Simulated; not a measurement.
**LiNbF6 (R-3):H_F, thermodynamic levels from a 64-atom cell**

Charge states of H_F in LiNbF6 (R-3), set against the band edges. Model: a cell of 64 host atoms with 1 F taken out and 1 H put in.

Calculated with an electronic-structure code; place-levels on PBEsol runs: charge-transition levels and formation energies with image-charge correction and potential alignment at the atomic sites.

In doubt: warnings of the run leave room for a lower electronic state (in some of the runs), so energies may not be the lowest and differences between runs may mislead.

## Step 1: Starting point

The cell holds 64 atoms: 8 Li, 8 Nb, 47 F and 1 H. Cell: a = 11.121 Å, b = 11.121 Å, c = 11.121 Å, α = 60.0°, β = 60.0°, γ = 60.0°. It derives from LiNbF6 (space group R-3). Nearest the centre at fractional (0.379, 0.620, 0.622): H30 at 0.00 Å, Nb58 at 1.90 Å, Li25 at 2.03 Å, F48 at 2.69 Å, F55 at 2.69 Å, F12 at 2.69 Å, F21 at 2.69 Å, F31 at 2.87 Å.

Known beforehand: the electronic dielectric constant, 2.11, and the static one, 6.37, from a response run on this crystal (DFPT, PBEsol) at that run's own cell.

The cell's shortest repeat is 11.1 Å.

## Step 2: Charge states

Levels follow from differences of total energies between charge states, each relaxed by itself.

Random displacements of about 0.05 Å break the site symmetry at the start, so that the relaxation can reach a distorted minimum if there is one. Forces are taken at one point at (¼, ¼, ¼). The cell holds 1 electron more than the neutral one, with a uniform background that keeps it neutral on the whole. The electron count is odd, so at least one spin is unpaired; this run locks the moment at 1 μB.

The sampling was tested on the host first: at the k-points planned (1x1x1 shifted 0.25 0.25 0.25) its energy lies 0.001 eV an atom from the dense-mesh value, under the bound of 0.02 eV set for this test; that bounds the host's error, not the defect's.

One state's input; the others differ in charge, spin, start and seed, and in occupations where the table says so.

Input file qm1_M1.relax/input.yaml:

```yaml
crystal:
  lattice:
    - [5.55828316, 3.20907631, 9.08242326]
    - [-5.55828316, 3.20907631, 9.08242326]
    - [0.0, -6.41815253, 9.08242329]
  atoms:
    - { symbol: Li, position: [0.25, 0.25, 0.25] }
    - { symbol: Nb, position: [0.0, 0.0, 0.0] }
[... 6 atom lines left out ...]
    - { symbol: Li, position: [0.25, 0.25, 0.75] }
[... 1 atom line left out ...]
    - { symbol: F, position: [0.12096965, 0.38015616, 0.8779707] }
    - { symbol: F, position: [0.38015616, 0.3779707, 0.62096965] }
[... 6 atom lines left out ...]
    - { symbol: F, position: [0.12096965, 0.88015616, 0.3779707] }
[... 1 atom line left out ...]
    - { symbol: F, position: [0.3779707, 0.62096965, 0.38015616] }
[... 3 atom lines left out ...]
    - { symbol: Li, position: [0.25, 0.75, 0.75] }
[... 1 atom line left out ...]
    - { symbol: F, position: [0.12096965, 0.88015616, 0.8779707] }
    - { symbol: F, position: [0.38015616, 0.8779707, 0.62096965] }
    - { symbol: F, position: [0.3779707, 0.62096965, 0.88015616] }
    - { symbol: H, position: [0.37903035, 0.61984384, 0.6220293] }
    - { symbol: F, position: [0.11984384, 0.6220293, 0.87903035] }
    - { symbol: F, position: [0.1220293, 0.87903035, 0.61984384] }
[... 2 atom lines left out ...]
    - { symbol: F, position: [0.62096965, 0.38015616, 0.3779707] }
[... 5 atom lines left out ...]
    - { symbol: Li, position: [0.75, 0.25, 0.75] }
[... 1 atom line left out ...]
    - { symbol: F, position: [0.62096965, 0.38015616, 0.8779707] }
[... 4 atom lines left out ...]
    - { symbol: F, position: [0.6220293, 0.37903035, 0.61984384] }
    - { symbol: Li, position: [0.75, 0.75, 0.25] }
[... 1 atom line left out ...]
    - { symbol: F, position: [0.62096965, 0.88015616, 0.3779707] }
[... 3 atom lines left out ...]
    - { symbol: F, position: [0.61984384, 0.6220293, 0.37903035] }
[... 2 atom lines left out ...]
    - { symbol: Nb, position: [0.5, 0.5, 0.5] }
[... 5 atom lines left out ...]
    - { symbol: F, position: [0.6220293, 0.87903035, 0.61984384] }
  host:
    repeats: [2, 2, 2]
    atoms:
      - { symbol: Li, position: [0.5, 0.5, 0.5] }
      - { symbol: Nb, position: [0.0, 0.0, 0.0] }
      # ... 6 more atoms of the perfect host
total_charge: -1
basis:
  ecutwfc: 420
  xc_grid: 2
hamiltonian:
  xc: pbesol
kpoints:
  mp_grid: { grid: [1, 1, 1], shift: [0.25, 0.25, 0.25] }
magnetization:
  spin_polarized: true
  initial_magnetization: 1
  spin_locking: { lock_magnetization: hard }
scf:
  occupations: { method: fixed }
  max_iter: 80
output:
  forces: true
  charged_corrections:
    epsilon: 2.11
    static_epsilon: 6.37
    defect_position: [0.37903, 0.619844, 0.622029]
relax:
  f_tol: 0.02
  max_steps: 80
  random_displacement: { amplitude: 0.05, seed: 356 }
checkpoint:
  write: "../qm1_M1.relax.run"
  compress: false
  write_wavefunctions: true
  write_every: 100000
```

On the command line:

```
> dft run input.yaml --threads 4 --pin off --max-ram 7536MiB --backend cpu --events-out ev --progress --plain --runs-dir out
```

Defect states can disperse in a cell of this size, so the energy is taken again at a 2×2×2 shifted mesh, on the relaxed structure.

The run of this state that the levels use, under PBEsol:

Input file qm1_M1.point/input.yaml:

```yaml
crystal:
  checkpoint: "../qm1_M1.relax.run"
  host: checkpoint
total_charge: -1
basis:
  ecutwfc: 420
  xc_grid: 2
hamiltonian:
  xc: pbesol
kpoints:
  mp_grid: { grid: [2, 2, 2], shift: [0.5, 0.5, 0.5] }
magnetization:
  spin_polarized: true
  initial_magnetization: 1
  spin_locking: { lock_magnetization: hard }
scf:
  occupations: { method: fermi_dirac, width: 0.01 }
  max_iter: 80
output:
  forces: true
  eigenvalues: true
  charged_corrections:
    epsilon: 2.11
    static_epsilon: 6.37
    defect_position: [0.37903, 0.619844, 0.622029]
  eigenstates: { localisation: true }
  populations: true
  efg: {}
  band_densities: [{ bands: [v1, v1] }, { bands: [c1, c1] }]
  write_density: true
  write_potential: true
  volumetric_format: npy
  elf: true
checkpoint:
  read: "../qm1_M1.relax.run"
  write: "../qm1_M1.point.run"
  compress: false
  write_wavefunctions: false
  write_every: 100000
```

Relaxations under PBEsol at one point at (¼, ¼, ¼); times on 4 threads of Arm Neoverse V1, shared host:

| charge | moment (μB) | occupations | outcome | steps | largest displacement against the far atoms (Å) | time |
| --- | --- | --- | --- | --- | --- | --- |
| −1 | 1 | fixed | converged | 9 | 0.08 | 14 min |
| 0 | 0 | fixed | converged | 6 | 0.11 | 78 s |
| +1 | 1 | fixed | converged | 50 | 1.84 | 22 min |

Single points under PBEsol at a 2×2×2 shifted mesh; times on 4 threads of Arm Neoverse V1, shared host:

| charge | moment (μB) | occupations | outcome | time |
| --- | --- | --- | --- | --- |
| −1 | 1 | fermi-dirac | converged | 8.9 min |
| 0 | 0 | fermi-dirac | converged | 1.7 min |
| +1 | 1 | fermi-dirac | converged | 2.8 min |

Distances (Å) from H30 to the nearest atoms after relaxation with PBEsol:

| charge | moment (μB) | 1. | 2. | 3. | 4. | 5. | 6. |
| --- | --- | --- | --- | --- | --- | --- | --- |
| −1 | 1 | Nb 1.83 | Li 2.12 | F 2.59 | F 2.60 | F 2.60 | F 2.60 |
| 0 | 0 | Nb 1.83 | Li 2.11 | F 2.54 | F 2.54 | F 2.58 | F 2.58 |
| +1 | 1 | F 1.05 | F 1.30 | F 2.45 | Nb 2.88 | Nb 2.92 | Li 3.00 |

## Step 3: place-levels, PBEsol

A charged cell interacts with its images and the background, and its potential has another zero than the host's. place-levels removes the first by a point-charge model, screened by the static dielectric constant since the ions have relaxed around the charge, and the second by comparing potentials at atoms far from the defect.

The host is a run of the defect-free crystal in the same cutoffs, grids and k-points, so that basis and sampling errors cancel in part in the differences. Its band edges come from a run of the primitive cell that searches the zone for them. Chemical potentials are energies per atom of F (F2 molecule) and H (H2 molecule), run with the same functional and cutoff.

Input file levels.point.yaml:

```yaml
host:
  run: host.point.run
  levels_from: { run: edges.point.run }
states: [qm1_M1.point.run, q0.point.run, qp1_M1.point.run]
geometry_from:
  qm1_M1.point.run: qm1_M1.relax.run
  q0.point.run: q0.relax.run
  qp1_M1.point.run: qp1_M1.relax.run
  host.point.run: host.relax.run
chemical_potentials:
  F:
    energy: -797.642924
    dataset: <sha256 of the dataset>
  H:
    energy: -15.609288
    dataset: "<sha256 of the dataset>"
epsilon: 2.11
static_epsilon: 6.37
vertical:
  - { from: qm1_M1.point.run, to: qm1_M1.point_neutral.run }
  - { from: qp1_M1.point.run, to: qp1_M1.point_neutral.run }
```

On the command line:

```
> dft place-levels levels.point.yaml -- --threads 4 --pin off --max-ram 7536MiB
```

Numbers of over 12 decimals in the logs are rounded to 6 here.

The log of the run:

```text
[... repeated set-up lines and file paths are left out, and long positions are rounded to six places ...]
(+1/0) 3.382 eV above the valence edge, 2.074 eV under the conduction edge
(0/-1) 5.457 eV above the valence edge (+5.611 eV without the band-filling correction), 0.000 eV under the conduction edge
formation energy of charge +1: +1.523 eV with the Fermi level at the valence edge
formation energy of charge 0: +4.905 eV with the Fermi level at the valence edge
formation energy of charge -1: +10.362 eV with the Fermi level at the valence edge
vertical -1 to 0: no energy, since no alignment is typed
  the change from vertical[0].from (qm1_M1.point.run) to vertical[0].to (qm1_M1.point_neutral.run): by its potential at epsilon 2.11 it stands at 0.495 0.505 0.507, with an rms radius of about 5.1 Å (2.9 3.0 3.0 Å across the planes of the cell's vectors); [...]
vertical +1 to 0: no energy, since no alignment is typed
  the change from vertical[1].from (qp1_M1.point.run) to vertical[1].to (qp1_M1.point_neutral.run): by its potential at epsilon 2.11 it stands at 0.992 0.008 0.533, with an rms radius of about 6.0 Å (3.2 3.2 3.8 Å across the planes of the cell's vectors); [...]
  edges by pbesol of host.levels_from (edges.point.run), its mesh sampled to repeats of 33.35 Å (the valence edge +0.022 eV and the conduction edge -0.012 eV from those of the host's own run), gap 5.457 eV; the host is sampled to repeats of 22.23 Å
  the defect's cells are sampled to repeats of 22.23 Å, like sampling
  charge +1: -75291.8558 eV with its correction of +0.188 eV, at epsilon 6.37, aligned at sites: -0.1419 eV, mean over 23 atomic sites at or beyond 5.56 Å from the defect at [0.3790, 0.6198, 0.6220], with +0.008510 for the charge's moments and without [...]
  charge 0: +0.000 eV for its dipole among its images, +0.006 omitted
  charge -1: -75284.9792 eV with its correction of +0.220 eV, at epsilon 6.37, aligned at sites: +0.1091 eV, mean over 23 atomic sites at or beyond 5.56 Å from the defect at [0.3790, 0.6198, 0.6220], with +0.000000 for the charge's moments and without [...]
  states[0] (qm1_M1.point.run): levels filled in part (TS 0.018 eV): its energy is of no whole electron's
  of states[2] (qp1_M1.point.run): it parts from the run at its places by a charge that spreads by about 3.8 Å along one vector (1.6 Å or more is wide), by its potential at epsilon 2.11, taken for that of held ions (one typed too small widens it), where the [...]
  of states[1] (q0.point.run): its displacements don't fall off away from the defect: farther atoms stand 0.012 Å off the host's places. [...]
  of states[0] (qm1_M1.point.run): it parts from the run at its places by a charge that spreads by about 3 Å along one vector (1.6 Å or more is wide), by its potential at epsilon 2.11, taken for that of held ions (one typed too small widens it), where the [...]
  vertical[0].from (qm1_M1.point.run): levels filled in part (TS 0.018 eV): its energy is of no whole electron's
  of vertical[0].from (qm1_M1.point.run): its displacements don't fall off away from the defect: farther atoms stand 0.012 Å off the host's places. [...]
  of vertical[0].to (qm1_M1.point_neutral.run): its displacements don't fall off away from the defect: farther atoms stand 0.012 Å off the host's places. [...]
  of vertical[1].from (qp1_M1.point.run): stability_check_not_made; [...]
  vertical[1].to (qp1_M1.point_neutral.run): levels filled in part (TS 0.030 eV): its energy is of no whole electron's
```

Wall time 0.47 s (4 threads of Arm Neoverse V1, shared host).

Under PBEsol the gap is 5.46 eV, (+1/0) 3.38, (0/−1) 5.46 (with band filling) eV.

Levels between the charges placed, in eV above the valence top:

|  | gap (eV) | (+1/0) | (0/−1) |
| --- | --- | --- | --- |
| PBEsol | 5.46 | 3.38 | 5.46 |

Corrections by state:

| charge | moment (μB) | image terms and alignment (eV) | band filling (eV) | ε used | over the lowest of its charge, as the program ranks them, band filling apart (eV) |
| --- | --- | --- | --- | --- | --- |
| +1 | 1.0 | 0.188 | - | 6.37 | 0.000 |
| 0 | 0.0 | 0.000 | - | - | 0.000 |
| −1 | 1.0 | 0.220 | -0.155 | 6.37 | 0.000 |

The charged structures listed were also run neutral, and place-levels reads from each pair, by the potential or the spins, how wide the charge is by which they differ; that can be the carrier of either run.

| charge | rms radius (Å) | spread where it is widest against the cell (Å) | wide from (Å) | reading |
| --- | --- | --- | --- | --- |
| +1 | 6.0 | 3.84 | 1.57 | wide |
| −1 | 5.1 | 2.99 | 1.57 | wide |

The neutral runs of these pairs need not share the spin of the lowest neutral state, and very wide values only mean spread over the cell.

From the program's caveats on the states, each cut to its opening words:

- charge +1 (1 μB): it parts from the run at its places by a charge that spreads by about 3.8 Å along one vector (1.6 Å or more is wide), by its potential at epsilon 2.11, taken [...]
- charge +1 (1 μB): flagged: stability check not made
- charge 0, −1 (1 μB): its displacements don't fall off away from the defect: farther atoms stand 0.012 Å off the host's places
- charge −1 (1 μB): it parts from the run at its places by a charge that spreads by about 3 Å along one vector (1.6 Å or more is wide), by its potential at epsilon 2.11, taken for [...]
- charge −1 (1 μB): a band-filling correction moves a carrier to the host's band edge, which changes its energy by -0.155 eV

Chemical potentials of the elements' reference phases, run alike. Formation energies (elemental references), with the Fermi level at the valence top and at the conduction bottom (gap 5.46 eV):

| charge | at valence top (eV) | at conduction bottom (eV) | correction included (eV) |
| --- | --- | --- | --- |
| +1 | 1.52 | 6.98 | 0.19 |
| 0 | 4.91 | 4.91 | 0.00 |
| −1 | 10.36 | 4.90 | 0.07 |

(Fermi level (eV), lowest formation energy (eV)): (0.00, 1.52), (0.50, 2.02), (0.99, 2.51), (1.49, 3.01), (1.98, 3.51), (2.48, 4.00), (2.98, 4.50), (3.47, 4.91), (3.97, 4.91), (4.47, 4.91), (4.96, 4.91), (5.46, 4.90)

## Step 4: Effect of the sampling

The relaxations' own energies give the levels at their sampling, for comparison.

Input file levels.relax_mesh.yaml:

```yaml
host:
  run: host.relax.run
  levels_from: { run: edges.relax.run }
states: [qm1_M1.relax.run, q0.relax.run, qp1_M1.relax.run]
chemical_potentials:
  F:
    energy: -797.642924
    dataset: <sha256 of the dataset>
  H:
    energy: -15.609288
    dataset: "<sha256 of the dataset>"
```

On the command line:

```
> dft place-levels levels.relax_mesh.yaml -- --threads 4 --pin off --max-ram 7536MiB
```

The log of the run:

```text
(+1/0) 3.384 eV above the valence edge, 2.073 eV under the conduction edge
[...]
formation energy of charge +1: +1.506 eV with the Fermi level at the valence edge
formation energy of charge 0: +4.890 eV with the Fermi level at the valence edge
formation energy of charge -1: +10.347 eV with the Fermi level at the valence edge
  edges by pbesol of host.levels_from (edges.relax.run), its mesh sampled to repeats of 33.35 Å (the valence edge +0.020 eV and the conduction edge -0.011 eV from those of the host's own run), gap 5.457 eV; the host is sampled to repeats of 11.12 Å
[... the lines on each state left out ...]
```

Run time: 0.21 s. Hardware: 4 threads.

Levels between neighbouring charges, in eV above the valence top:

|  | gap (eV) | (+1/0) | (0/−1) |
| --- | --- | --- | --- |
| one point at (¼, ¼, ¼) | 5.46 | 3.38 | 5.46 |
| a 2×2×2 shifted mesh | 5.46 | 3.38 | 5.46 |

Going from one point at (¼, ¼, ¼) to a 2×2×2 shifted mesh moves the levels that carry no band-filling term by up to 0.00 eV and formation energies against the elements by up to 0.02 eV; band-filling terms, which differ between samplings, are in these energies.

## Step 5: Levels against the band edges, r2SCAN

r2SCAN on the same structure is run to see how far the result rests on the functional, though not on the errors that semilocal functionals share; the sampling changes too, to one point at (¼, ¼, ¼), so differences hold both changes.

Input file qm1_M1.r2scan/input.yaml:

```yaml
crystal:
  checkpoint: "../qm1_M1.relax.run"
  host: checkpoint
total_charge: -1
basis:
  ecutwfc: 500
  xc_grid: 2
hamiltonian:
  xc: r2scan
kpoints:
  mp_grid: { grid: [1, 1, 1], shift: [0.25, 0.25, 0.25] }
magnetization:
  spin_polarized: true
  initial_magnetization: 1
  spin_locking: { lock_magnetization: hard }
scf:
  occupations: { method: fermi_dirac, width: 0.01 }
  max_iter: 80
output:
  forces: true
  eigenvalues: true
  charged_corrections:
    epsilon: 2.11
    static_epsilon: 6.37
    defect_position: [0.37903, 0.619844, 0.622029]
checkpoint:
  write: "../qm1_M1.r2scan.run"
  compress: false
  write_wavefunctions: false
  write_every: 100000
```

Run time: 5.2 min. Hardware: 4 threads; peak memory 4.2 GiB; 20 min of CPU time.

Input file levels.r2scan.yaml:

```yaml
host:
  run: host.r2scan.run
states: [qm1_M1.r2scan.run, q0.r2scan.run, qp1_M1.r2scan.run]
geometry_from:
  qm1_M1.r2scan.run: qm1_M1.relax.run
  q0.r2scan.run: q0.relax.run
  qp1_M1.r2scan.run: qp1_M1.relax.run
  host.r2scan.run: host.relax.run
chemical_potentials:
  F:
    energy: -806.855705
    dataset: <sha256 of the dataset>
  H:
    energy: -15.945667
    dataset: "<sha256 of the dataset>"
```

On the command line:

```
> dft place-levels levels.r2scan.yaml -- --threads 4 --pin off --max-ram 7536MiB
```

The log of the run:

```text
(+1/0) 3.771 eV above the valence edge, 2.221 eV under the conduction edge
[...]
formation energy of charge +1: +1.333 eV with the Fermi level at the valence edge
formation energy of charge 0: +5.104 eV with the Fermi level at the valence edge
formation energy of charge -1: +11.095 eV with the Fermi level at the valence edge
  edges by r2scan, gap 5.991 eV; the host is sampled to repeats of 11.12 Å
[... the lines on each state left out ...]
```

It took 0.22 s on 4 threads.

Under r2SCAN the gap is 5.99 eV, (+1/0) 3.77, (0/−1) 5.99 (with band filling) eV.

## Step 6: The ladder

Levels between neighbouring charges, in eV above each run's own valence top:

|  | gap (eV) | (+1/0) | (0/−1) | CPU time a state at this stage (restarts are quicker than cold starts) |
| --- | --- | --- | --- | --- |
| PBEsol, 2×2×2 shifted mesh | 5.46 | 3.38 | 5.46 | 17 min |
| r2SCAN on PBEsol structures, (¼, ¼, ¼) | 5.99 | 3.77 | 5.99 | 11 min |

## Step 7: What came out

| Property | Result |
| --- | --- |
| gap of the host | 5.46 eV (PBEsol) |
| level (plus 1/0) | 3.38 eV above the valence top |
| level (0/minus 1) | 5.46 eV above the valence top, at the conduction bottom (5.61 eV above the valence top without the band-filling term) |
| lowest of the charges placed, just above the valence top (0.02 eV) | +1 |
| lowest of the charges placed, just below the conduction bottom (0.02 eV) | 0 |
| lowest formation energy at mid-gap of the charges run, elemental references | 4.25 eV |

What this shows: Of the charges placed (−1, 0 and +1), the lowest changes at 3.38 eV (+1/0) above the valence top, in a gap of 5.46 eV. Charges above +1 were not placed, so these runs say nothing of levels that involve them. States placed: +1 at 1 μB; 0 at 0 μB; −1 at 1 μB. Other spin states or structures, where not listed, weren't placed. The program finds carriers beyond a band edge of the host and adds a band-filling term at charge −1 (-0.15 eV); steps to such a charge show no bound level, and a defect level inside a band would be read the same way. At charge +1 the atom put in ends up to 1.8 Å from its starting place, so the name tells the start alone and the levels can join different sites. H is taken at its element; compounds, which aren't counted here, bound the chemical potentials and would shift these formation energies. Going from one point at (¼, ¼, ¼) to a 2×2×2 shifted mesh moves the levels that carry no band-filling term by up to 0.00 eV and formation energies against the elements by up to 0.02 eV; band-filling terms, which differ between samplings, are in these energies. Limits: PBEsol makes the gap too small and tends to spread out bound carriers; where a gas molecule sets a chemical potential or the host's formation energy, its binding is uncorrected.

[Logs are printed without paths, hosts, clocks, repeated set-up lines and the standing remarks that a program may print on its own settings, such as how far it seeks lower states.]

[Hosts, paths, dates, database ids (printed as entryN), source tags and the programs' standing remarks are cut or masked in the printed files.]

[Where a table of states has a column of steps, it counts the stored structures, which are thinned; the runs took as many ionic steps or more.]

[A defect's name tells the site on which it was built; relaxed atoms can leave that site.]

[For some hosts the program warned that the k-mesh of the response run may be too coarse for force constants and the static dielectric constant; such warnings are not shown here.]
